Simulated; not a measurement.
# The gap of SnS2 (P6_3mc): a ladder of methods and an error budget, part 2 of 3

The study climbs from cheap functionals to G0W0 on SnS2 (P6_3mc) and then asks what each convergence step is worth.

Density functionals, hybrids, G0W0, plane waves, PAW. Known limits of the many-body steps: not at the basis limit; no spin-orbit coupling; coarse k mesh.

So far. Step 4 (LDA+SOC): The gap is that of LDA. Step 5 (HSE06): The gap stands +1.05 eV against LDA.

In doubt: masses and optical values from hybrid runs of this build are listed as unsure (step 11), which bears on the screening that GW takes from such a start.

**6. PBE0**

PBE0 differs from HSE06 by long-range exchange, so the pair shows what that tail is worth.

This step: DFT, PBE0, plane waves, PAW.

The input, input.yaml:

```yaml
crystal:
  lattice:
    - [3.6329521129, 0.0, 0.0]
    - [-1.8164760564, 3.1462288205, 0.0]
    - [0.0, 0.0, 11.4301507373]
  atoms:
    - { symbol: Sn, position: [0.3333333333, 0.6666666667, 0.6251043855] }
    - { symbol: Sn, position: [0.6666666667, 0.3333333333, 0.1251043855] }
    - { symbol: S, position: [0.6666666667, 0.3333333333, 0.7532371345] }
    - { symbol: S, position: [0.3333333333, 0.6666666667, 0.2532371345] }
    - { symbol: S, position: [0.0, 0.0, -0.00333952] }
    - { symbol: S, position: [0.0, 0.0, 0.49666048] }
kpoints:
  mp_grid: { grid: [6, 6, 2] }
  band_path:
    path:
      - [0.0, 0.0, 0.0]
      - [0.5, 0.0, 0.0]
      - [0.33333333, 0.33333333, 0.0]
      - [0.0, 0.0, 0.5]
      - [0.5, 0.0, 0.5]
      - [0.33333333, 0.33333333, 0.5]
      - [0.033333333, 0.033333333, 0.0]
    npoints: 1
hamiltonian:
  xc: pbe0
scf:
  occupations: { method: fixed }
  n_extra_bands: 6
output:
  eigenvalues: true
  write_density: true
  write_potential: true
  elf: true
  volumetric_format: npy
```

The run is started by

```console
> dft run input.yaml --threads 3 --pin off --max-ram 92160MiB --backend cuda --events-out ev --progress --plain --runs-dir out --devices 1 --max-vram 13GiB
```

Numbers of over 12 decimals in the logs are rounded to 6 here.

The log of the run:

```text
[...]
GPUs: using 1 of 1 available (devices: 1).
[...]
GPU FFT provider: cuFFT
GPU libraries: cuBLAS 13.8.2, cuFFT 12.4.0, cuSOLVER 12.3.4
Crystal: 6 atoms, lattice volume = 130.648 Å³
Basis set: ecut = 420 eV, 2499 PW (Γ)
Bands: 32, of which v1, the nominal top of the filled ones, is band 26 counted from 1 (25 counted from 0)
Symmetry: 12 space group operations
[...]
k-points: 14 of 72
[...]
Fermi energy:    6.200980 eV
[...]
--- Band table (eV; the first three rows and the last of 14) ---
  k-point 0: bands = [... 22 lower, 5.6753, 5.8882, 5.8882, 6.2010, 9.6849, 11.0679, 11.3158, 11.5435, ... 2 higher]
  k-point 1: bands = [... 22 lower, 5.8016, 5.8016, 5.8016, 5.8016, 10.4991, 10.4991, 11.4196, 11.4196, ... 2 higher]
  k-point 2: bands = [... 22 lower, 4.8511, 5.7078, 6.0410, 6.1625, 10.5633, 10.7824, 12.3219, 12.6044, ... 2 higher]
  k-point 13: bands = [... 22 lower, 5.1003, 5.1003, 5.1032, 5.1032, 10.2624, 10.2624, 14.0003, 14.0003, ... 2 higher]
[key lines of the parts left out:]
Free energy (F): -15668.501165 eV
```

Wall time 21 s (1 × NVIDIA H100 80GB HBM3 (shared by 6 runs) with 3 threads of AMD EPYC 7R13 (Zen 3), shared host); peak memory 1.3 GiB.

Numbers from this step:

```
gap                  : 2.579 eV
valence top at       : k = (0.033, 0.033, 0.000)
conduction bottom at : M
least direct gap     : 2.958 eV
```

The gap stands +1.74 eV against LDA.

**7. Dielectric tensor**

The response to a uniform field gives ε∞, a yardstick for the screening that GW builds on its mesh.

This step: dielectric response by perturbation theory, LDA, plane waves, PAW.

The input, input.yaml:

```yaml
crystal:
  lattice:
    - [3.6329521129, 0.0, 0.0]
    - [-1.8164760564, 3.1462288205, 0.0]
    - [0.0, 0.0, 11.4301507373]
  atoms:
    - { symbol: Sn, position: [0.3333333333, 0.6666666667, 0.6251043855] }
    - { symbol: Sn, position: [0.6666666667, 0.3333333333, 0.1251043855] }
    - { symbol: S, position: [0.6666666667, 0.3333333333, 0.7532371345] }
    - { symbol: S, position: [0.3333333333, 0.6666666667, 0.2532371345] }
    - { symbol: S, position: [0.0, 0.0, -0.00333952] }
    - { symbol: S, position: [0.0, 0.0, 0.49666048] }
kpoints:
  mp_grid: { grid: [6, 6, 2] }
hamiltonian:
  xc: lda
scf:
  occupations: { method: fixed }
dielectric: {}
```

The log of the run:

```text
GPUs: using 1 of 1 available (devices: 1).
[...]
GPU FFT provider: cuFFT
GPU libraries: cuBLAS 13.8.2, cuFFT 12.4.0, cuSOLVER 12.3.4
Crystal: 6 atoms, lattice volume = 130.648 Å³
Basis set: ecut = 420 eV, 2499 PW (Γ), exchange–correlation on 50×50×160 points (8 copies of the dense FFT grid, shifted against one another)
Bands: 32, of which v1, the nominal top of the filled ones, is band 26 counted from 1 (25 counted from 0)
Symmetry: 12 space group operations
k-points: 26 of 72 (irreducible under 2 space group operations, time reversal used)
[...]
GPU buffer pool allocated for 50000 grid points (all kernels)
[...]
SCF iter   1: F=—  HF=-15239.608697 eV  |F-HF|=—  |Δ(HF+E_count)|=         —  Δρ=7.92e-3  dr2=8.35e-2  ethr=1.77e-3  ⟨swp⟩=4.0  Hψ=3073  notcnv=0  defer=104
[...]
SCF iter  10: F=-15239.583585 eV  HF=-15239.583585 eV  |F-HF|=3.64e-12  |Δ(HF+E_count)|=  3.27e-11  Δρ=6.96e-8  dr2=7.17e-12  ethr=1.00e-12  ⟨swp⟩=8.8  Hψ=3073  notcnv=0
SCF 1 converged in 10 iterations: F = -15239.583585 eV  dr2 = 7.17e-12
[...]
the response reads at least the filled bands of the reference SCF and the lowest empty band at each k-point, and that SCF's band table does not vouch for those bands. The notice of the band table in this run's record says why
[...]
SCF converged after 10 iterations
Free energy (F): -15239.583585 eV
[...]
Internal energy: -15239.583585 eV  (E = F + TS)
E sigma→0 (E₀):  -15239.583585 eV
Fermi energy:    6.978451 eV
[...]
--- Band table (eV; the first three rows and the last of 26) ---
  k-point 0: bands = [... 22 lower, 6.4243, 6.6213, 6.6213, 6.9785, 8.5697, 9.9365, 10.2209, 10.4249, ... 2 higher]
  k-point 1: bands = [... 22 lower, 6.5408, 6.5408, 6.5408, 6.5408, 9.4229, 9.4229, 10.3138, 10.3138, ... 2 higher]
  k-point 2: bands = [... 22 lower, 5.6658, 6.4506, 6.7610, 6.9382, 9.4693, 9.6820, 11.1318, 11.4145, ... 2 higher]
  k-point 25: bands = [... 22 lower, 5.4920, 5.4920, 6.3985, 6.3985, 9.0745, 9.0745, 12.1154, 12.1154, ... 2 higher]
--- Dielectric response (ions clamped): 3 representative field directions + reference, inside a basis on a mesh of 400 k-points (Σ response iterations 18) ---
  ε∞ (high-frequency dielectric tensor):
        9.237838    -0.000000    -0.000000
       -0.000000     9.237838     0.000000
       -0.000000     0.000000     7.665394
  Born effective charges Z* (e; rows j = field, columns β = displacement):
    site 0:
         4.88321   -0.00000   -0.00000
        -0.00000    4.88321   -0.00000
        -0.00000   -0.00000    1.98177
    site 1:
         4.88321   -0.00000   -0.00000
        -0.00000    4.88321    0.00000
[...]
site 2:
[...]
site 3:
[...]
site 4:
[...]
0.00000   -0.00000   -1.02320
    site 5:
        -2.41951    0.00000    0.00000
         0.00000   -2.41951    0.00000
         0.00000    0.00000   -1.02320
  Z* charge neutrality: 1.347e-2 e pre-enforcement
  solved inside a basis spanned on kpoints, on 10×10×4 k-points, its susceptibility summed on 18×18×6: ε∞ is read to err by 3.5e-2, Z* by 3.0e-2 e (field_mesh: kpoints solves on kpoints); Z* is corrected for what the basis lacks
```

It took 38 s on 1 × NVIDIA H100 80GB HBM3 (shared by 6 runs) with 3 threads; peak memory 2.2 GiB; 55 s of CPU time.

Numbers from this step:

```yaml
stated_error_of_eps_infinity: 0.035
```

One over ε∞ averages 0.12, well under the quarter of exact exchange in PBE0, which by this rule of thumb may open the gap too far.

High-frequency dielectric tensor:

```
9.24 0.00 0.00
0.00 9.24 0.00
0.00 0.00 7.67
```

**8. G0W0, 6×6×2 mesh, 137 empty bands, screening to 60 eV**

Now the one-shot GW correction: screening in the RPA, then the self-energy of the levels asked for.

This step: G0W0 on LDA, plane waves, PAW.

input.yaml, as its differences from that of step 7:

```diff
@@ -18,2 +18,7 @@
   occupations: { method: fixed }
-dielectric: {}
+gw:
+  n_empty_bands: 137
+  ecut_chi: 60
+  qp_bands: [v2, c2]
+  qp_kpoints: band_edges
+  screening: { model: contour_deformation }
```

The log of the run:

```text
GPUs: using 1 of 1 available (devices: 1).
[...]
GPU FFT provider: cuFFT
GPU libraries: cuBLAS 13.8.2, cuFFT 12.4.0, cuSOLVER 12.3.4
Crystal: 6 atoms, lattice volume = 130.648 Å³
Basis set: ecut = 420 eV, 2499 PW (Γ)
Bands: 32, of which v1, the nominal top of the filled ones, is band 26 counted from 1 (25 counted from 0)
Symmetry: 12 space group operations
[...]
k-points: 14 of 72
[...]
1    28      9.4229   -12.5015    -3.2572   -16.7211  0.7707    10.4048    10.3853  root
[...]
12    25      5.7740   -17.4591     2.5844   -14.8118  0.7214     5.7110     5.7111  root
    12    26      6.5831   -18.2943     2.3898   -15.8838  0.7380     6.5624     6.5625  root
    12    27      9.3950   -11.6289    -3.4559   -16.0236  0.7546    10.3568    10.3337  root
    12    28      9.3950   -11.6289    -3.4559   -16.0236  0.7546    10.3568    10.3337  root
[key lines of the parts left out:]
SCF converged after 7 iterations
Free energy (F): -15239.583580 eV
Fermi energy:    6.978454 eV
```

Run time: 16 s. Hardware: 1 × NVIDIA H100 80GB HBM3 (shared by 6 runs) with 3 threads; peak memory 1.2 GiB.

This step gave:

| Property | Result |
| --- | --- |
| bands summed | 163 |
| RPA ε∞ on this mesh (eigenvalues) | 7.897, 9.701, 9.701 |
| plane waves in the screening matrix | 135 |
| G0W0 gap on the mesh | 1.662 eV |
| k of the valence top | 0, 0, 0 |
| k of the conduction bottom | 0, -0.5, 0 |
| starting gap on the mesh | 0.8468 eV |
| least direct G0W0 gap on the computed points | 2.054 eV |

The gap on the mesh goes from 0.85 eV to 1.66 eV, a correction of +0.82 eV. Between the two edge states, bare exchange in place of the xc potential would open the gap by 6.24 eV, and correlation takes back 5.43 eV.

**9. G0W0, 6×6×2 mesh, 389 empty bands, screening to 120 eV**

Another rung: the empty bands reach about as high as the screening cutoff, so the two stay in balance.

input.yaml, as its differences from that of step 8:

```diff
@@ -19,4 +19,4 @@
 gw:
-  n_empty_bands: 137
-  ecut_chi: 60
+  n_empty_bands: 389
+  ecut_chi: 120
   qp_bands: [v2, c2]
```

The log of the run:

```text
GPUs: using 1 of 1 available (devices: 1).
[...]
GPU FFT provider: cuFFT
GPU libraries: cuBLAS 13.8.2, cuFFT 12.4.0, cuSOLVER 12.3.4
Crystal: 6 atoms, lattice volume = 130.648 Å³
Basis set: ecut = 420 eV, 2499 PW (Γ)
Bands: 32, of which v1, the nominal top of the filled ones, is band 26 counted from 1 (25 counted from 0)
Symmetry: 12 space group operations
[...]
k-points: 14 of 72
[...]
1    28      9.4229   -12.5015    -3.6636   -16.7211  0.7649     9.9844     9.9790  root
[...]
12    25      5.7740   -17.4591     2.2734   -14.8118  0.7159     5.3953     5.4001  root
    12    26      6.5831   -18.2943     2.0288   -15.8838  0.7317     6.1982     6.2015  root
    12    27      9.3950   -11.6289    -3.8380   -16.0236  0.7489     9.9585     9.9516  root
    12    28      9.3950   -11.6289    -3.8380   -16.0236  0.7489     9.9585     9.9516  root
[key lines of the parts left out:]
SCF converged after 7 iterations
Free energy (F): -15239.583580 eV
Fermi energy:    6.978454 eV
```

The job ended after 31 s (1 × NVIDIA H100 80GB HBM3 (shared by 6 runs) with 3 threads; peak memory 1.7 GiB).

Numbers from this step:

```
bands summed                                 : 415
RPA ε∞ on this mesh (eigenvalues)            : 7.867, 9.537, 9.537
plane waves in the screening matrix          : 411
G0W0 gap on the mesh                         : 1.721 eV
k of the valence top                         : 0, 0, 0
k of the conduction bottom                   : 0, -0.5, 0
starting gap on the mesh                     : 0.8468 eV
least direct G0W0 gap on the computed points : 2.086 eV
```

Against the run with 6×6×2 mesh, 137 empty bands, screening to 60 eV, the gap moves by +0.06 eV.

**10. G0W0, 6×6×2 mesh, 839 empty bands, screening to 200 eV**

input.yaml, as its differences from that of step 9:

```diff
@@ -19,4 +19,4 @@
 gw:
-  n_empty_bands: 389
-  ecut_chi: 120
+  n_empty_bands: 839
+  ecut_chi: 200.0
   qp_bands: [v2, c2]
```

The log of the run:

```text
GPUs: using 1 of 1 available (devices: 1).
[...]
GPU FFT provider: cuFFT
GPU libraries: cuBLAS 13.8.2, cuFFT 12.4.0, cuSOLVER 12.3.4
Crystal: 6 atoms, lattice volume = 130.648 Å³
Basis set: ecut = 420 eV, 2499 PW (Γ)
Bands: 32, of which v1, the nominal top of the filled ones, is band 26 counted from 1 (25 counted from 0)
Symmetry: 12 space group operations
[...]
k-points: 14 of 72
[...]
GPU buffer pool allocated for 50000 grid points (all kernels)
[...]
SCF iter   1: F=—  HF=-15239.608935 eV  |F-HF|=—  |Δ(HF+E_count)|=         —  Δρ=7.91e-3  dr2=8.35e-2  ethr=1.77e-3  ⟨swp⟩=4.1  Hψ=1650  notcnv=0  defer=56
[...]
SCF iter   7: F=-15239.583580 eV  HF=-15239.583580 eV  |F-HF|=3.87e-8  |Δ(HF+E_count)|=   9.74e-9  Δρ=4.50e-6  dr2=5.25e-8  ethr=1.92e-10  ⟨swp⟩=9.4  Hψ=1724  notcnv=0
SCF 1 converged in 7 iterations: F = -15239.583580 eV  dr2 = 5.25e-8
[...]
G₀W₀ screening: q 1/14
[... further progress lines ...]
SCF converged after 7 iterations
Free energy (F): -15239.583580 eV
[...]
Internal energy: -15239.583580 eV  (E = F + TS)
E sigma→0 (E₀):  -15239.583580 eV
Fermi energy:    6.978454 eV
[...]
--- Band table (eV; the first three rows and the last of 14) ---
  k-point 0: bands = [... 22 lower, 6.4243, 6.6213, 6.6213, 6.9785, 8.5697, 9.9365, 10.2209, 10.4249, ... 2 higher]
  k-point 1: bands = [... 22 lower, 6.5408, 6.5408, 6.5408, 6.5408, 9.4229, 9.4229, 10.3139, 10.3139, ... 2 higher]
  k-point 2: bands = [... 22 lower, 5.6658, 6.4506, 6.7610, 6.9382, 9.4693, 9.6820, 11.1318, 11.4145, ... 2 higher]
  k-point 13: bands = [... 22 lower, 5.9191, 5.9191, 5.9245, 5.9245, 9.1825, 9.1825, 12.7071, 12.7071, ... 2 higher]
[...]
0    25      6.6213   -18.3970     1.6183   -16.2759  0.7343     6.1130     6.1186  root
     0    26      6.9785   -18.5136     1.8384   -16.1024  0.7343     6.3989     6.4057  root
     0    27      8.5697   -12.0572    -3.8254   -16.2544  0.7771     8.9430     8.9415  root
     0    28      9.9365   -12.1754    -4.2222   -16.7802  0.7552    10.3222    10.3190  root
     1    25      6.5408   -18.3576     1.6573   -16.1973  0.7332     6.0320     6.0378  root
     1    26      6.5408   -18.3576     1.6573   -16.1973  0.7332     6.0320     6.0378  root
     1    27      9.4229   -12.5015    -3.8821   -16.7211  0.7637     9.7623     9.7605  root
     1    28      9.4229   -12.5015    -3.8821   -16.7211  0.7637     9.7623     9.7605  root
     2    25      6.7610   -18.3870     1.6001   -16.2762  0.7357     6.2451     6.2504  root
     2    26      6.9382   -18.4089     1.8227   -16.0191  0.7340     6.3643     6.3711  root
     2    27      9.4693   -11.6711    -4.0666   -16.1189  0.7572     9.8533     9.8505  root
     2    28      9.6820   -11.9165    -4.1319   -16.4219  0.7516    10.0586    10.0555  root
     3    25      6.6178   -18.2930     1.6661   -16.1156  0.7337     6.1009     6.1066  root
     3    26      6.6178   -18.2930     1.6661   -16.1156  0.7337     6.1009     6.1066  root
     3    27      9.5847   -11.7456    -4.0975   -16.2200  0.7544     9.9645     9.9617  root
     3    28      9.5847   -11.7456    -4.0975   -16.2200  0.7544     9.9645     9.9617  root
     4    25      6.6376   -18.1429     1.8600   -15.7244  0.7316     6.0717     6.0792  root
     4    26      6.6610   -18.3773     1.6592   -16.1956  0.7344     6.1328     6.1386  root
     4    27      8.3654   -10.8665    -3.6775   -14.8804  0.7690     8.7032     8.7018  root
     4    28      8.8663   -10.6375    -3.9303   -14.9181  0.7654     9.2187     9.2167  root
     5    25      6.4455   -18.2099     1.7544   -15.9339  0.7311     5.9173     5.9238  root
     5    26      6.4455   -18.2099     1.7544   -15.9339  0.7311     5.9173     5.9238  root
     5    27      8.6753   -10.9459    -3.8026   -15.0872  0.7652     9.0157     9.0140  root
     5    28      8.6753   -10.9459    -3.8026   -15.0872  0.7652     9.0157     9.0140  root
[...]
9    25      6.6767   -18.3068     1.8226   -15.9310  0.7322     6.1166     6.1236  root
     9    26      6.6767   -18.3068     1.8226   -15.9310  0.7322     6.1166     6.1236  root
     9    27      9.4937   -11.8177    -4.0811   -16.2694  0.7489     9.8673     9.8643  root
     9    28      9.4937   -11.8177    -4.0811   -16.2694  0.7489     9.8673     9.8643  root
    12    25      5.7740   -17.4591     2.1231   -14.8118  0.7151     5.2398     5.2499  root
    12    26      6.5831   -18.2943     1.8533   -15.8838  0.7306     6.0186     6.0260  root
    12    27      9.3950   -11.6289    -4.0408   -16.0236  0.7477     9.7514     9.7488  root
    12    28      9.3950   -11.6289    -4.0408   -16.0236  0.7477     9.7514     9.7488  root
```

It took 1.8 min on 1 × NVIDIA H100 80GB HBM3 (shared by 6 runs) with 3 threads; peak memory 3.2 GiB.

Numbers from this step:

```
bands summed                                 : 865
RPA ε∞ on this mesh (eigenvalues)            : 7.867, 9.532, 9.532
plane waves in the screening matrix          : 837
q-points in the mesh                         : 72
G0W0 gap on the mesh                         : 1.733 eV
k of the valence top                         : 0, 0, 0
k of the conduction bottom                   : 0, -0.5, 0
starting gap on the mesh                     : 0.8468 eV
Z at the valence top                         : 0.7343
Z at the conduction bottom                   : 0.7725
least direct G0W0 gap on the computed points : 2.088 eV
```

Against the run with 6×6×2 mesh, 389 empty bands, screening to 120 eV, the gap moves by +0.012 eV.

Limits: finite bands, cutoff and mesh; no spin-orbit coupling; coarse k mesh. v1 is the top filled band, c1 the lowest empty one. The levels before and after the correction (eV, zero at the valence-band top of each column):

```csv
,conduction bottom,valence top
Kohn-Sham,0.85,0.00
G0W0,1.73,0.00
```

```csv
,level,occupation,energy (eV)
Kohn-Sham,Γ v2,2,-0.357
Kohn-Sham,Γ v1,2,0.000
Kohn-Sham,Γ c1,0,1.591
Kohn-Sham,Γ c2,0,2.958
Kohn-Sham,(0 -0.5 0) v2,2,-0.475
Kohn-Sham,(0 -0.5 0) v1,2,-0.400
Kohn-Sham,(0 -0.5 0) c1,0,0.847
Kohn-Sham,(0 -0.5 0) c2,0,1.365
G0W0,Γ v2,2,-0.287
G0W0,Γ v1,2,0.000
G0W0,Γ c1,0,2.536
G0W0,Γ c2,0,3.913
G0W0,(0 -0.5 0) v2,2,-0.469
G0W0,(0 -0.5 0) v1,2,-0.355
G0W0,(0 -0.5 0) c1,0,1.733
G0W0,(0 -0.5 0) c2,0,2.272
```

How the two edges are built up, in eV (the quasiparticle level is the starting level plus Σx plus Σc less Vxc):

```csv
run,edge,start,Σx,Σc,Vxc,Z,QP
163 bands,valence top,6.98,-18.51,2.42,-16.10,0.74,6.99
163 bands,conduction bottom,7.83,-10.58,-3.01,-14.41,0.78,8.65
415 bands,valence top,6.98,-18.51,2.03,-16.10,0.74,6.59
415 bands,conduction bottom,7.83,-10.58,-3.34,-14.41,0.77,8.32
865 bands,valence top,6.98,-18.51,1.84,-16.10,0.73,6.41
865 bands,conduction bottom,7.83,-10.58,-3.52,-14.41,0.77,8.14
```

**11. G0W0@HSE06, 6×6×2 mesh, 389 empty bands, screening to 120 eV**

One-shot GW remembers its start. Another functional's orbitals and levels show by how much. Bands and cutoff differ from the step before, so it is read against an earlier run that matches them.

This step: G0W0 on HSE06, plane waves, PAW.

input.yaml, as its differences from that of step 10:

```diff
@@ -15,3 +15,3 @@
 hamiltonian:
-  xc: lda
+  xc: hse06
 scf:
@@ -19,4 +19,4 @@
 gw:
-  n_empty_bands: 839
-  ecut_chi: 200.0
+  n_empty_bands: 389
+  ecut_chi: 120
   qp_bands: [v2, c2]
```

The log of the run:

```text
GPUs: using 1 of 1 available (devices: 1).
[...]
GPU FFT provider: cuFFT
GPU libraries: cuBLAS 13.8.2, cuFFT 12.4.0, cuSOLVER 12.3.4
Crystal: 6 atoms, lattice volume = 130.648 Å³
Basis set: ecut = 420 eV, 2499 PW (Γ)
Bands: 32, of which v1, the nominal top of the filled ones, is band 26 counted from 1 (25 counted from 0)
Symmetry: 12 space group operations
[...]
k-points: 14 of 72
[...]
1    27     10.1762   -11.9163    -3.6833   -15.7878  0.8020    10.3647    10.3643  root
     1    28     10.1762   -11.9163    -3.6833   -15.7878  0.8020    10.3647    10.3643  root
[...]
12    25      5.3533   -17.6835     2.1258   -15.3962  0.7628     5.1914     5.1918  root
    12    26      6.1663   -18.3934     1.9313   -16.3114  0.7712     6.0153     6.0156  root
    12    27     10.1116   -11.1563    -3.7035   -15.0909  0.7902    10.3432    10.3427  root
    12    28     10.1116   -11.1563    -3.7035   -15.0909  0.7902    10.3432    10.3427  root
[key lines of the parts left out:]
Free energy (F): -15669.221758 eV
Fermi energy:    6.568501 eV
```

The job ended after 57 s (1 × NVIDIA H100 80GB HBM3 (shared by 6 runs) with 3 threads; peak memory 2 GiB).

Numbers from this step:

* bands summed: 415
* RPA ε∞ on this mesh (eigenvalues): 5.116, 6.610, 6.610
* plane waves in the screening matrix: 411
* G0W0 gap on the mesh: 2.215 eV
* k of the valence top: 0, 0, 0
* k of the conduction bottom: 0, -0.5, 0
* starting gap on the mesh: 1.899 eV
* least direct G0W0 gap on the computed points: 2.580 eV

Against the run with 6×6×2 mesh, 389 empty bands, screening to 120 eV on LDA, the gap moves by +0.49 eV, while the start moved by +1.05 eV.

[end of part 2 of 3]

[Paths, hosts, dates, memory and timing lines, banners, echoed tables and standing remarks are left out of the program output.]

[Logs are printed without paths, hosts, clocks, repeated set-up lines and the standing remarks that a program may print on its own settings, such as how far it seeks lower states.]

[Runs of the session that timed out or met a known fault of the program may be left out.]

[Cells called generated may have been cut or substituted from an entry of the Crystallography Open Database or the Materials Project.]

[Hosts, paths, dates, database ids (printed as entryN), source tags and the programs' standing remarks are cut or masked in the printed files.]
